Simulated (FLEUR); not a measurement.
**NaNiO2: from one collinear state to anisotropy**

One state of NaNiO2 is converged without symmetry. Force theorems then give its anisotropy.

Method: LDA (VWN) with U = 6.9 eV, J = 0.9 eV on Ni d; all-electron FLAPW, Dirac cores, scalar-relativistic bands, in FLEUR MaX-R8.1.

### Step 1. Starting point

It takes space group C2/m (No. 12, monoclinic). The conventional cell has a = 5.330 Å, b = 2.860 Å, c = 5.590 Å, α = 90.00°, β = 110.50°, γ = 90.00°. Nearest to Na lie 6 O at 2.29 to 2.34 Å. Nearest to Ni lie 6 O at 1.95 to 2.17 Å. Nearest to O lie 3 Ni at 1.95 to 2.17 Å and 3 Na at 2.29 to 2.34 Å. Farther neighbours and most contacts between anions are not listed.

The settings of this session are cheaper than careful work needs (see the inputs), so it shows what such settings give, not the properties of the crystal.

The step “cone spirals” was refused by the program and is left out.

### Step 2. Reference state

The force theorems are single passes in this state's potential, so it has to be converged first. The U counters the self-interaction that shrinks the moments of a localised shell.

No symmetry is used, so that later steps may turn the spins freely; k and −k are joined. inpgen writes inp.xml from crystal.txt; cutoffs, mixing, functional, smearing and local orbitals are then set in the file. The k list scf (kpts.xml, not shown) is a Γ-centred 8×8×4 mesh; where the ranks do not divide the number of points, some are split in two of half the weight.

inp.xml reads:

```
<?xml version="1.0" encoding="UTF-8" standalone="no"?>
<fleurInput fleurInputVersion="0.39">
   <comment>
      NaNiO2
   </comment>
   <calculationSetup>
      <cutoffs Kmax="4.4" Gmax="13.2" GmaxXC="13.2" numbands="0"/>
      <scfLoop itmax="130" minDistance="0.0001" maxIterBroyd="15" imix="Anderson" alpha="0.05" precondParam="0.0" spinf="2.0" sdNocoIR="T"/>
      <coreElectrons ctail="F" frcor="F" kcrel="0" coretail_lmax="0"/>
      <xcFunctional name="vwn" relativisticCorrections="F"/>
      <magnetism jspins="2" l_noco="F" l_ss="F">
         <qss>0.0 0.0 0.0</qss>
         <mtNocoParams l_mperp="F" l_mtNocoPot="F" l_relaxSQA="F" mag_mixing_scheme="0" mix_RelaxWeightOffD="1.0" l_constrained="F" mix_constr="1.0"/>
         <sourceFreeMag l_sourceFree="F" l_scaleMag="F" mag_scale="1.0"/>
      </magnetism>
      <soc l_soc="F" theta="0.0" phi="0.0" spav="F"/>
      <expertModes spex="0" secvar="F"/>
      <geometryOptimization l_f="F" forcealpha="1.0" forcemix="BFGS" epsdisp="0.00001" epsforce="0.00001"/>
      <ldaU l_linMix="F" mixParam="0.05" spinf="1.0"/>
   </calculationSetup>
   <cell>
      <bzIntegration valenceElectrons="39.0" mode="gauss" fermiSmearingEnergy="0.01469973">
         <kPointListSelection listName="scf"/>
         <xi:include xmlns:xi="http://www.w3.org/2001/XInclude" href="kpts.xml"> </xi:include>
      </bzIntegration>
      <xi:include xmlns:xi="http://www.w3.org/2001/XInclude" href="sym.xml"> </xi:include>
      <bulkLattice scale="1.0">
         <bravaisMatrix>
            <row-1>    5.0361201220589997    -2.7023083581779996     0.0000000000000000</row-1>
            <row-2>    5.0361201220589997     2.7023083581779996     0.0000000000000000</row-2>
            <row-3>   -3.6994398489547748     0.0000000000000000     9.8946013357109095</row-3>
         </bravaisMatrix>
      </bulkLattice>
   </cell>
   <atomSpecies>
      <species name="Sodium (Na)" element="Na" atomicNumber="11">
         <mtSphere radius="2.63" gridPoints="869" logIncrement="0.013"/>
         <atomicCutoffs lmax="10" lnonsphr="8"/>
         <electronConfig flipSpins="F">
            <coreConfig>(1s1/2)</coreConfig>
            <valenceConfig>(2s1/2) (2p1/2) (2p3/2) (3s1/2)</valenceConfig>
            <stateOccupation state="(3s1/2)" spinUp="0.500000" spinDown="0.500000"/>
         </electronConfig>
         <energyParameters s="3" p="3" d="3" f="4"/>
         <lo type="SCLO" l="0" n="2" eDeriv="0"/>
         <lo type="SCLO" l="1" n="2" eDeriv="0"/>
      </species>
      <species name="Nickel (Ni2.001" element="Ni" atomicNumber="28">
         <mtSphere radius="2.3" gridPoints="761" logIncrement="0.016"/>
         <atomicCutoffs lmax="8" lnonsphr="6"/>
         <electronConfig flipSpins="F">
            <coreConfig>(1s1/2) (2s1/2) (2p1/2) (2p3/2)</coreConfig>
            <valenceConfig>(3s1/2) (3p1/2) (3p3/2) (4s1/2) (3d3/2) (3d5/2)</valenceConfig>
            <stateOccupation state="(3d3/2)" spinUp="2.0" spinDown="1.2"/>
            <stateOccupation state="(3d5/2)" spinUp="3.0" spinDown="1.8"/>
         </electronConfig>
         <energyParameters s="4" p="4" d="3" f="4"/>
         <ldaU l="2" U="6.9" J="0.9" l_amf="F"/>
         <lo type="SCLO" l="0" n="3" eDeriv="0"/>
         <lo type="SCLO" l="1" n="3" eDeriv="0"/>
      </species>
      <species name="Oxygen (O)" element="O" atomicNumber="8">
         <mtSphere radius="1.3" gridPoints="431" logIncrement="0.024"/>
         <atomicCutoffs lmax="6" lnonsphr="4"/>
         <electronConfig flipSpins="F">
            <coreConfig>(1s1/2)</coreConfig>
            <valenceConfig>(2s1/2) (2p1/2) (2p3/2)</valenceConfig>
            <stateOccupation state="(2p1/2)" spinUp="0.666667" spinDown="0.666667"/>
            <stateOccupation state="(2p3/2)" spinUp="1.333333" spinDown="1.333333"/>
         </electronConfig>
         <energyParameters s="2" p="2" d="3" f="4"/>
      </species>
   </atomSpecies>
   <atomGroups>
      <atomGroup species="Sodium (Na)">
         <relPos label="                   1">1.000/2.000 1.000/2.000 1.000/2.000</relPos>
         <force calculate="T" relaxXYZ="TTT"/>
         <nocoParams  alpha="0.0" beta="0.0"/>
      </atomGroup>
      <atomGroup species="Nickel (Ni2.001">
         <relPos label="                   2">.0000000000 .0000000000 .0000000000</relPos>
         <force calculate="T" relaxXYZ="TTT"/>
         <nocoParams  alpha="0.0" beta="0.0"/>
      </atomGroup>
      <atomGroup species="Oxygen (O)">
         <relPos label="                   3">.2780000000 .2780000000 -.2050000000</relPos>
         <force calculate="T" relaxXYZ="TTT"/>
         <nocoParams  alpha="0.0" beta="0.0"/>
      </atomGroup>
      <atomGroup species="Oxygen (O)">
         <relPos label="                   4">-.2780000000 -.2780000000 .2050000000</relPos>
         <force calculate="T" relaxXYZ="TTT"/>
         <nocoParams  alpha="0.0" beta="0.0"/>
      </atomGroup>
   </atomGroups>
   <output dos="F" band="F" slice="F">
      <bandDOS minEnergy="-.5*Htr" maxEnergy="0.5*Htr" sigma="0.015" storeEVData="T"/>
      <plotting iplot="0" polar="F">
         <plot TwoD="T" vec1="  1.0  0.0  0.0" vec2="  0.0  1.0  0.0" vec3="  0.0  0.0  1.0" zero="  0.0  0.0  0.0" file="plot"/>
      </plotting>
      <moessbauerParams electricFieldGradient="F" isomerShift="F" coreHyperfine="F" valenceHyperfine="F"/>
   </output>
</fleurInput>
```

crystal.txt reads:

```
NaNiO2
&input film=F cartesian=F /
2.66500000000  -1.43000000000  0.00000000000
2.66500000000  1.43000000000  0.00000000000
-1.95765926120  0.00000000000  5.23599753790
1.8897261246
1.0 1.0 1.0

4
11 0.50000000000  0.50000000000  0.50000000000
28 0.00000000000  0.00000000000  0.00000000000 : 2.001
8 0.27800000000  0.27800000000  0.79500000000
8 0.72200000000  0.72200000000  0.20500000000

&kpt div1=8 div2=8 div3=4 gamma=T /
```

Command:

```
> OMP_NUM_THREADS=1 inpgen -f crystal.txt -nosym -noco > inpgen.log  # inp.xml is then edited as shown
> OMP_NUM_THREADS=1 mpirun -n 4 fleur_MPI > fleur.log
```

The log of the run:

```text
Welcome to FLEUR        (www.flapw.de)
      MaX-Release 8.1          (www.max-centre.eu)

 ========== k-point set info ==========
 Selected k-point list: scf
 k-point list type: mesh
 0 x 0 x 0
 Number of k points: 132

 ------------Calculation Setup---------------------------
 Number of MPI-tasks      :            4
 Number of PE/node        :            4
 Number of OMP-threads    :            1
 k-points in parallel     :            4
 pe's per k-point         :            1
 No of k-point loops      :           33
 Eigenvalue solver        :       lapack
 Number of basis functions:          426
 Approximate size of matrices (H+S) per k-point:         0.005 GB
 --------------------------------------------------------
 no density matrix found ... skipping LDA+U
 Complex matrix made real
 Complex matrix made real
 Reset of history
 Iteration:     1   Distance:      31.85378865 me/bohr^3
 Iteration:     2   Distance:      30.16071406 me/bohr^3
 Iteration:     3   Distance:      27.72108667 me/bohr^3
 Iteration:     4   Distance:      26.61955472 me/bohr^3
 Iteration:     5   Distance:      11.37739291 me/bohr^3
 Iteration:     6   Distance:      10.29683811 me/bohr^3
 Iteration:     7   Distance:       2.41649418 me/bohr^3
 Iteration:     8   Distance:       1.15457596 me/bohr^3
 Iteration:     9   Distance:       0.87629025 me/bohr^3
 Iteration:    10   Distance:       0.42536322 me/bohr^3
[... 22 iterations left out ...]
 Iteration:    33   Distance:       0.00125442 me/bohr^3
 Iteration:    34   Distance:       0.00107334 me/bohr^3
 Iteration:    35   Distance:       0.00102306 me/bohr^3
 Iteration:    36   Distance:       0.00067655 me/bohr^3
 Iteration:    37   Distance:       0.00075543 me/bohr^3
 Iteration:    38   Distance:       0.00037329 me/bohr^3
 Iteration:    39   Distance:       0.00025268 me/bohr^3
 Iteration:    40   Distance:       0.00025239 me/bohr^3
 Iteration:    41   Distance:       0.00014112 me/bohr^3
 Iteration:    42   Distance:       0.00006209 me/bohr^3

 ********************************************************************
 Run finished successfully
 Stop message:
   all done
 ********************************************************************

--- out.xml (last complete iteration) ---
<iteration numberForCurrentRun="   42" overallNumber="   42">
         [... left out ...]
         <FermiEnergy value="0.2224926325" units="Htr"/>
         <valenceDensity>
            <mtCharges spin="1">
               <mtCharge atomType="1" total="4.3168020" s="1.0866440" p="3.1061247" d="0.0803979" f="0.0293160"/>
               <mtCharge atomType="2" total="9.1476087" s="1.1924936" p="3.2408534" d="4.6507908" f="0.0467807"/>
               <mtCharge atomType="3" total="1.9785840" s="0.6412998" p="1.3352195" d="0.0018005" f="0.0002184"/>
               <mtCharge atomType="4" total="1.9785841" s="0.6412997" p="1.3352196" d="0.0018005" f="0.0002184"/>
            </mtCharges>
            <mtCharges spin="2">
               <mtCharge atomType="1" total="4.3167019" s="1.0815781" p="3.1060999" d="0.0834413" f="0.0304663"/>
               <mtCharge atomType="2" total="7.9129588" s="1.1812444" p="3.2324649" d="3.4345222" f="0.0469027"/>
               <mtCharge atomType="3" total="2.0632818" s="0.6364471" p="1.4251819" d="0.0014411" f="0.0001728"/>
               <mtCharge atomType="4" total="2.0632813" s="0.6364470" p="1.4251814" d="0.0014411" f="0.0001728"/>
            </mtCharges>
            <spinDependentCharge spin="1" total="20.0003128" interstitial="2.5787340" mtSpheres="17.4215788"/>
            <spinDependentCharge spin="2" total="18.9996872" interstitial="2.6434634" mtSpheres="16.3562238"/>
            <totalCharge value="39.0000000011"/>
         </valenceDensity>
         [... left out ...]
         <allElectronCharges>
            <spinDependentCharge spin="1" total="28.0003128" interstitial="2.5787384" mtSpheres="25.4215744"/>
            <spinDependentCharge spin="2" total="26.9996872" interstitial="2.6434678" mtSpheres="24.3562194"/>
            <totalCharge value="55.0000000022"/>
         </allElectronCharges>
         <magneticMomentsInMTSpheres units="muBohr">
            <globalMagMoment atomType="1" vec="0.00000   0.00000   0.00010"/>
            <localMagMoment atomType="1" vec="0.00000   0.00000   0.00010"/>
            <globalMagMoment atomType="2" vec="0.00000   0.00000   1.23465"/>
            <localMagMoment atomType="2" vec="0.00000   0.00000   1.23465"/>
            <globalMagMoment atomType="3" vec="0.00000   0.00000  -0.08470"/>
            <localMagMoment atomType="3" vec="0.00000   0.00000  -0.08470"/>
            <globalMagMoment atomType="4" vec="0.00000   0.00000  -0.08470"/>
            <localMagMoment atomType="4" vec="0.00000   0.00000  -0.08470"/>
         </magneticMomentsInMTSpheres>
         <moessbauerParams unitsHFF="kG" unitsIS="e/bohr^3" unitsEFG="Htr/bohr^2">
         </moessbauerParams>
         <totalEnergy value="    -1829.6324577497" units="Htr">
            <sumOfEigenvalues value="    -1028.3979084285">
               <coreElectrons value="-1002.4730278308"/>
               <valenceElectrons value="-25.9248805977"/>
            </sumOfEigenvalues>
            <densityCoulombPotentialIntegral value="-2759.6399818379"/>
            <densityEffectivePotentialIntegral value="-2879.7753360509"/>
            <chargeDenXCDenIntegral value="-90.8576111617"/>
            <FockExchangeEnergyValence value="0.0000000000"/>
            <FockExchangeEnergyCore value="0.0000000000"/>
            <atomTypeDependentContributions atomType="1">
               <electronNucleiInteractionDifferentMTs value="194.8059777247"/>
               <MadelungTerm value="-2.6757835005"/>
            </atomTypeDependentContributions>
            <atomTypeDependentContributions atomType="2">
               <electronNucleiInteractionDifferentMTs value="1822.5321042620"/>
               <MadelungTerm value="-9.5209683451"/>
            </atomTypeDependentContributions>
            <atomTypeDependentContributions atomType="3">
               <electronNucleiInteractionDifferentMTs value="84.5468260863"/>
               <MadelungTerm value="-6.2597505637"/>
            </atomTypeDependentContributions>
            <atomTypeDependentContributions atomType="4">
               <electronNucleiInteractionDifferentMTs value="84.5468261347"/>
               <MadelungTerm value="-6.2597507029"/>
            </atomTypeDependentContributions>
            <dftUCorrection value="-0.8157040286"/>
            <tkbTimesEntropy value="0.0000000000"/>
            <freeEnergy value="-1829.6324577497"/>
            <extrapolationTo0K value="-1829.6324577497"/>
         </totalEnergy>
         <ldaUDensityMatrix>
            <densityMatrixFor spin="1" atomType="2" uIndex="1" l="2" U="6.90000000" J="0.90000000">
               (+0.94401,+0.00000) (-0.05357,+0.00000) (+0.00190,+0.00000) (-0.04470,+0.00000) (+0.03648,+0.00000)
               (-0.05357,+0.00000) (+0.89617,+0.00000) (+0.00232,+0.00000) (-0.08504,+0.00000) (+0.04470,+0.00000)
               (+0.00190,+0.00000) (+0.00232,+0.00000) (+0.97042,+0.00000) (-0.00232,+0.00000) (+0.00190,+0.00000)
               (-0.04470,+0.00000) (-0.08504,+0.00000) (-0.00232,+0.00000) (+0.89617,+0.00000) (+0.05357,+0.00000)
               (+0.03648,+0.00000) (+0.04470,+0.00000) (+0.00190,+0.00000) (+0.05357,+0.00000) (+0.94401,+0.00000)
            </densityMatrixFor>
            <densityMatrixFor spin="2" atomType="2" uIndex="1" l="2" U="6.90000000" J="0.90000000">
               (+0.71646,+0.00000) (+0.03963,+0.00000) (+0.01806,+0.00000) (-0.33819,+0.00000) (-0.03934,+0.00000)
               (+0.03963,+0.00000) (+0.51738,+0.00000) (-0.02002,+0.00000) (+0.03106,+0.00000) (+0.33819,+0.00000)
               (+0.01806,+0.00000) (-0.02002,+0.00000) (+0.96684,+0.00000) (+0.02002,+0.00000) (+0.01806,+0.00000)
               (-0.33819,+0.00000) (+0.03106,+0.00000) (+0.02002,+0.00000) (+0.51738,+0.00000) (-0.03963,+0.00000)
               (-0.03934,+0.00000) (+0.33819,+0.00000) (+0.01806,+0.00000) (-0.03963,+0.00000) (+0.71646,+0.00000)
            </densityMatrixFor>
         </ldaUDensityMatrix>
         <ldaUDensityMatrixConvergence>
            <distance spin="1" distance="0.000003"/>
            <distance spin="2" distance="0.000004"/>
         </ldaUDensityMatrixConvergence>
         <densityConvergence units="me/bohr^3">
            <chargeDensity spin="1" distance="0.0000387140"/>
            <chargeDensity spin="2" distance="0.0000368270"/>
            <overallChargeDensity distance="0.0000430746"/>
            <spinDensity distance="0.0000620852"/>
         </densityConvergence>
      </iteration>
```

It took 6.3 min on 4 MPI ranks of Arm Neoverse V1, shared host; peak memory 0.86 GiB; 25 min of CPU time.

Spin moment in the muffin-tin sphere by atom:

```tsv
atom	spin moment in the muffin-tin sphere (μB)
Na1	0.00
Ni2	1.23
O3	-0.08
O4	-0.08
```

Numbers from this step:

```
free energy                                                       : -49786.8355 eV
program's band gap on this mesh (in a metal only a level spacing) : 0 eV
magnetization                                                     : 1.001 μB
final state                                                       : ferromagnetic, with opposed induced moments
```

After 42 cycles the largest moment stands at 1.23 μB.

### Step 3. Anisotropy by the force theorem, rung 1

Anisotropy is a small difference, so it is taken from sums over occupied states at a frozen potential, where most errors cancel.

One pass with spin–orbit coupling for each direction, from the saved density. Inversion lets half of the mesh serve, which the program's warning doesn't know. The k list mae (kpts.xml, not shown) is a Γ-centred 8×8×4 mesh.

inp.xml, as its differences from that of step 2:

```diff
@@ -6,4 +6,4 @@
    <calculationSetup>
-      <cutoffs Kmax="4.4" Gmax="13.2" GmaxXC="13.2" numbands="0"/>
-      <scfLoop itmax="130" minDistance="0.0001" maxIterBroyd="15" imix="Anderson" alpha="0.05" precondParam="0.0" spinf="2.0" sdNocoIR="T"/>
+      <cutoffs Kmax="4.4" Gmax="13.2" GmaxXC="13.2" numbands="135"/>
+      <scfLoop itmax="1" minDistance="0.0001" maxIterBroyd="15" imix="Anderson" alpha="0.05" precondParam="0.0" spinf="2.0" sdNocoIR="T"/>
       <coreElectrons ctail="F" frcor="F" kcrel="0" coretail_lmax="0"/>
@@ -15,3 +15,3 @@
       </magnetism>
-      <soc l_soc="F" theta="0.0" phi="0.0" spav="F"/>
+      <soc l_soc="T" theta="0.0" phi="0.0" spav="F"/>
       <expertModes spex="0" secvar="F"/>
@@ -22,3 +22,3 @@
       <bzIntegration valenceElectrons="39.0" mode="gauss" fermiSmearingEnergy="0.01469973">
-         <kPointListSelection listName="scf"/>
+         <kPointListSelection listName="mae"/>
          <xi:include xmlns:xi="http://www.w3.org/2001/XInclude" href="kpts.xml"> </xi:include>
@@ -102,2 +102,5 @@
    </output>
+   <forceTheorem>
+      <MAE theta="0.3577925 1.5707963 1.5707963" phi="3.1415927 0.0 1.5707963"/>
+   </forceTheorem>
 </fleurInput>
```

Command:

```
> OMP_NUM_THREADS=1 mpirun -n 4 fleur_MPI -warn_only > fleur.log
```

The log of the run:

```text
[banner, memory and clock lines left out]
Welcome to FLEUR        (www.flapw.de)
      MaX-Release 8.1          (www.max-centre.eu)
************FLEUR-Warning*****************
Error message: k-point set is not compatible to missing time-reversal symmetry in calculation.
Error occurred in subroutine: gen_bz
Error from PE:0/4
Other PEs with error messages:
     1-k-point set is not compatible to missing time-reversal symmetry in calculation.
*****************************************

 ========== k-point set info ==========
 Selected k-point list: mae
 k-point list type: mesh
 0 x 0 x 0
 Number of k points: 132

 [... set-up left out ...]
 ********************************************************************
 Run finished successfully
 Stop message:
   Forcetheorem MAE
 ********************************************************************

--- out.xml (force theorem) ---
<Forcetheorem_MAE Angles="3" units="Htr">
            <Angle theta="0.3577925" phi="3.1415927" ev-sum="-25.925732611"/>
            <Angle theta="1.5707963" phi="0.0000000" ev-sum="-25.925732062"/>
            <Angle theta="1.5707963" phi="1.5707963" ev-sum="-25.925734571"/>
         </Forcetheorem_MAE>
```

The job ended after 54 s (4 MPI ranks; peak memory 0.89 GiB; 3.6 min of CPU time).

Anisotropy energies, by row:

```tsv
axis	x	y	z	band energy less the first axis' (meV a cell)
[001]	-0.3502	0	0.9367	0
[100]	1	0	0	0.01494
[010]	0	1	0	-0.05333
```

Indices are those of the standard conventional cell; x, y, z give the same directions in the axes of the input.

[end of part 1 of 2]

[Logs and program files are shortened in this print: banners, set-up blocks, solver, clock and traceback lines can be left out without a mark of their own.]

[Logs are printed without paths, hosts, clocks, repeated set-up lines and the standing remarks that a program may print on its own settings, such as how far it seeks lower states.]

[Hosts, paths, dates, database ids (printed as entryN), source tags and the programs' standing remarks are cut or masked in the printed files.]

[Where a cell is said to come from a database of computed structures, the database is the Materials Project.]
